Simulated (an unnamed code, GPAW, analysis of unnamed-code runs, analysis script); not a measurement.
# BN (P6_3mc):S_N, transition levels from a 128-atom cell (GPAW)

Aim: transition levels and formation energies of S_N in BN (P6_3mc), from a cell of 128 host atoms with 1 N taken out and 1 S put in.

Method: GPAW plane-wave PAW DFT, LDA, in GPAW 26.7.0.

## Step 1: Set-up

The cell holds 128 atoms: 64 B, 63 N and 1 S. Its edges and angles: a = 12.088 Å, b = 12.088 Å, c = 9.757 Å, α = 126.2°, β = 126.2°, γ = 92.6°. It derives from BN (space group P6_3mc). Nearest the centre at fractional (0.552, 0.385, 0.500): S94 at 0.00 Å, B4 at 1.55 Å, B113 at 1.55 Å, B82 at 1.55 Å, B24 at 1.56 Å, N96 at 2.52 Å, N15 at 2.52 Å, N125 at 2.52 Å.

The host's dielectric constants go in as inputs: (4.57, 4.57, 4.73) for the electrons alone, (6.55, 6.55, 7.07) with the ions, computed on the host (DFPT, PBEsol, on the LDA cell (unnamed code)), and a cell off the functional's own equilibrium shifts the ionic part.

The cell's shortest repeat is 9.8 Å.

## Step 2: GPAW: the charge states

Each charge needs its own total energy at its own relaxed structure. GPAW starts from the structures that the unnamed code relaxed in the same cell. A uniform background keeps charged cells neutral.

Method: GPAW plane-wave PAW DFT, LDA. One state in full; the table below says how the others differ.

run.py reads:

```python
import numpy as np
from ase.io import read, write
from ase.parallel import parprint, world
from gpaw import GPAW, PW
from ase.optimize import BFGS

atoms = read('POSCAR')
calc = GPAW(mode=PW(550),
            xc='LDA',
            kpts=[[0.25, 0.25, 0.25]],
            charge=-1,
            occupations={'name': 'fermi-dirac', 'width': 0.001},
            nbands=265,
            convergence={'density': 1e-05, 'forces': 0.001},
            maxiter=150,
            symmetry='off',
            txt='gpaw.txt')
atoms.calc = calc
opt = BFGS(atoms, trajectory='relax.traj', logfile='-')
done = opt.run(fmax=0.02, steps=80)
parprint('Converged:', done)
energy = atoms.get_potential_energy()
forces = atoms.get_forces()
parprint(f'Energy: {energy:.6f} eV, largest force {np.linalg.norm(forces, axis=1).max():.4f} eV/A')
calc.write('gs.gpw')
write('final.xyz', atoms)
for s in range(calc.get_number_of_spins()):
    parprint('Levels (eV), spin', s, calc.get_eigenvalues(kpt=0, spin=s)[-16:].round(3))
field = calc.get_electrostatic_potential()
if world.rank == 0:
    np.save('potential.npy', field)
field = calc.get_pseudo_density()
if world.rank == 0:
    np.save('density.npy', field)
```

POSCAR reads:

```
B  N  B  N  B  N  B  N  B  N  B  N  S  N  B  N  B  N 
 1.0000000000000000
    -7.5696788105076802    4.3703560989256154    8.3503167952498263
     7.5696788105076802   -4.3703560989256154    8.3503167952498263
     2.5232262701692267    4.3703560989256154   -8.3503167952498263
 B   N   B   N   B   N   B   N   B   N   B   N   S   N   B   N   B   N  
   8   8   8   8   8   8   8   8   8   8   8   5   1   2   8   8   8   8
Direct
  0.1634611703397994  0.0805842609989659  0.2468473525043912
  0.1636705550792122  0.3333832063264511 -0.0050188254638684
[... 1 atom line left out ...]
  0.3984475961492426  0.3255758835605067  0.2146915082874007
[... 10 atom lines left out ...]
  0.2966803147264958  0.1308341944605206 -0.0107748134827001
  0.2974214102697060  0.3848982674465151  0.2434305270902005
[... 7 atom lines left out ...]
  0.4440393184359828  0.2821215980977996  0.4998398883699199
[... 52 atom lines left out ...]
  0.5518840965175210  0.1328565498161676  0.2471298487602591
[... 4 atom lines left out ...]
  0.6860192920950873  0.3291287050097675  0.4998404898698187
[... 11 atom lines left out ...]
  0.5463747336205275  0.3839723940288235  0.4997846891386898
[... 1 atom line left out ...]
  0.8045952434054160  0.3855613748946503  0.7525495080693877
[... 14 atom lines left out ...]
  0.8072830213539148  0.6414280489106997  0.0104290431538934
[... 1 atom line left out ...]
  0.6835946766456611  0.6107086546002150  0.7849621700680095
[... 9 atom lines left out ...]
  0.7642334506161663  0.6816058278203652  0.7548052404845060
[... 1 atom line left out ...]
  0.5538204489981434  0.6412812776773466  0.7562151508194124
[... 2 atom lines left out ...]
  0.8022440395563598  0.8860456303809768  0.7497889839763758
```

On the command line:

```
$ OMP_NUM_THREADS=1 mpirun -n 2 gpaw python run.py > stdout
```

Log:

```text
[shortened: banners, details of potentials and solvers, and blank lines are left out]
Input parameters:
  mode=PW(ecut=550.0),
  charge=-1,
  convergence={'density': 1e-05, 'forces': 0.001},
  kpts=KPoints(kpts=array([[0.25, 0.25, 0.25]])),
  maxiter=150,
  nbands=265,
  occupations=Occupations(name='fermi-dirac', width=0.001),
  symmetry=Symmetry(point_group=False, time_reversal=False),
  xc=XC(name='LDA')
Atoms  # Å, Bohr magnetons
|     | symbol |         x |         y |         z |    initial magnetic moments |
|   0 |      B | -0.004500 |  1.441012 | -0.023397 | ( 0.0000,  0.0000,  0.0000) |
[...]
Unit cell  # Å
| periodic |         x |         y |         z |   lengths |     angles |
|      yes | -7.569679 |  4.370356 |  8.350317 | 12.088335 | 126.242126 |
|      yes |  7.569679 | -4.370356 |  8.350317 | 12.088335 | 126.242126 |
|      yes |  2.523226 |  4.370356 | -8.350317 |  9.756766 |  92.617059 |
Number of symmetries: 1
|   | kind |            matrix            |
| 0 |  E   |  1, 0, 0,  0, 1, 0,  0, 0, 1 |
BZ-sampling:
  Number of BZ points: 1
  Number of IBZ points: 1
K-points  # in reciprocal-cell coordinates
|   |                                coordinates |     weight |
| 0 | (  0.25000000,   0.25000000,   0.25000000) | 1.00000000 |
Plane wave coefficients: 21588
Cutoff: 550.0 eV
Spin-components: 1 (collinear spins)
Bands:           265
Projectors:      640
Spin-degeneracy: 2
Datatype:        complex128
Density:
  Valence electrons: 513.0
  Components: 1
  Grid points: [70 70 54]
  Charge: -1.0  # |e|
Potential:
  Grid points: [70 70 54]
species:
  B:
    valence: 3
[...]
|iter:  17| |-1194.045809c| -7.78c| -5.78c|-3.17c|
Converged in 17 steps
[...]
Energy contributions relative to reference atoms: (reference = -145896.988066)
Energy contributions:
  Kinetic:        1190.236375
  Coulomb:       -1024.836167
  Zero:             -2.471592
  External:          0.000000
  Xc:            -1356.974425
  Entropy:          -0.000000
[...]
Free energy:   -1194.045809
  Extrapolated:  -1194.045809
[...]
Fermi level: 15.785
[...]
| band index |      eig [eV] | occ [0-2] |
|          0 |        -9.696 |     2.000 |
[...]
Gap: 0.157 eV
[...]
Forces  # eV/Ang
|        x |        y |        z |
| -0.00033 | -0.00006 | -0.00415 |  # B    0
[...]
SCF iterations
|iter     | |      energy | eigst |  dens |force |
|iter:   1| |-1194.046011c| -5.81 |       |      |
|iter:   2| |-1194.045999c| -7.28 | -4.20 |      |
|iter:   3| |-1194.045974c| -6.72 | -4.27 |      |
|iter:   4| |-1194.045971c| -7.57c| -4.64 |      |
|iter:   5| |-1194.045971c| -7.68c| -4.91 |      |
|iter:   6| |-1194.045971c| -8.16c| -5.35c|-1.52 |
|iter:   7| |-1194.045971c| -8.65c| -5.74c|-3.51c|
Converged in 7 steps
[...]
Energy contributions relative to reference atoms: (reference = -145896.988066)
Energy contributions:
  Kinetic:        1190.190710
  Coulomb:       -1024.795740
  Zero:             -2.472843
  External:          0.000000
  Xc:            -1356.968097
  Entropy:          -0.000000
[...]
Free energy:   -1194.045971
  Extrapolated:  -1194.045971
[...]
Fermi level: 15.783
[...]
| band index |      eig [eV] | occ [0-2] |
|          0 |        -9.696 |     2.000 |
[...]
Gap: 0.157 eV
[...]
Forces  # eV/Ang
|        x |        y |        z |
| -0.00008 | -0.00230 | -0.00789 |  # B    0
[key lines of the parts left out:]
dipole moment: (80.764776, 14.626917, -259.543197)  # |e|*Ang
```

Run time: 9.1 min. Hardware: 2 MPI ranks of Arm Neoverse V1, shared host; peak memory 2 GiB; 18 min of CPU time.

The runs, on 2 MPI ranks of Arm Neoverse V1, shared host:

```tsv
charge	moment held (μB)	k-points	occupations	outcome	force calls	largest force component (eV/Å)	time
−1	no spin	one point at (¼, ¼, ¼)	0.001 eV wide	converged	2	0.011	9.1 min
0	1	one point at (¼, ¼, ¼)	0.001 eV wide	converged	2	0.011	20 min
+1	no spin	one point at (¼, ¼, ¼)	0.001 eV wide	converged	2	0.0094	7.4 min
```

## Step 3: Corrections and levels

A charged cell interacts with its periodic copies and the background. The energy of a point charge, screened by the host's static dielectric constant, removes the leading part. The potential at far atoms (Gaussian weight of 0.7 Å), less the host's and less the model's, gives a shift, which enters times the charge.

The host is the defect-free supercell at the same k-points; band edges come from the unit cell, dense mesh.

GPAW, by state, in eV:

```tsv
charge	moment (μB)	energy over the host, electrons at the valence top	point-charge term	shift at far sites	its spread	correction
−1	0	18.382	0.342	0.205	0.047	0.137
0	1	13.071	0.000	0.122	0.034	0.000
+1	0	7.797	0.342	0.059	0.035	0.401
```

Potentials at atomic sites for charge −1, some of the atoms:

```tsv
atom	distance from the model charge, at the starting site (Å)	potential less the host's (eV)	point-charge model (eV)
B113	1.760	-0.715	0.543
N15	2.578	-0.103	0.181
B6	2.946	0.270	0.091
N121	3.582	0.075	-0.017
B119	3.670	0.019	-0.020
B1	3.961	-0.031	-0.029
N29	4.381	0.099	-0.083
N108	4.390	0.065	-0.088
B87	4.642	0.151	-0.098
N13	4.891	0.096	-0.103
N110	5.042	0.067	-0.095
B33	5.274	0.094	-0.109
B114	5.539	0.092	-0.133
B37	5.686	0.074	-0.132
N79	6.547	0.104	-0.147
```

Levels between the charges obtained, the lowest state of each, in eV from the valence top:

```tsv
level	corrected	uncorrected
(+1/0)	4.873	5.274
(0/−1)	5.448	5.311
```

## Step 4: Summary of results

| Quantity | Value |
| --- | --- |
| gap of the host | 4.99 eV |

In words: With GPAW, S_N has (+1/0) at 4.87 eV from the valence top, in doubt (see the remarks), in a gap of 4.99 eV (charges −1 to +1 were run). The largest correction, 0.401 eV at charge +1, is 0.342 eV from the point charge and 0.059 eV from the shift. Of the steps between neighbouring charges, (0/−1) (5.45 eV) lies outside the gap. Where such a step puts a carrier into a host band, it costs more at these k-points than at the band edge (no band-filling term is applied), and its value means little; where the carrier stays bound, the too small gap or a large relaxation puts the step outside. (+1/0) stands at 4.87 eV corrected and at 5.15 eV with the shift of the neutral cell alone; the second value is within 0.25 eV of a band edge or past it. The correction assumes a bound carrier. (+1/0) lies within 0.15 eV of a band edge, inside the error of the method. At charge −1 the highest filled level, taken at these k-points, reaches the height of the host's conduction bottom or passes it, so a bound state there is at best a resonance with the band. Limits: one k-point off the zone centre stands for the whole zone; LDA makes the gap too small and tends to spread out bound carriers.

[Logs are printed without paths, hosts, clocks, repeated set-up lines and the standing remarks that a program may print on its own settings, such as how far it seeks lower states.]

[Hosts, paths, dates, database ids (printed as entryN), source tags and the programs' standing remarks are cut or masked in the printed files.]

[Where a table of states has a column of steps, it counts the stored structures, which are thinned; the runs took as many ionic steps or more.]

[For some hosts the program warned that the k-mesh of the response run may be too coarse for force constants and the static dielectric constant; such warnings are not shown here.]
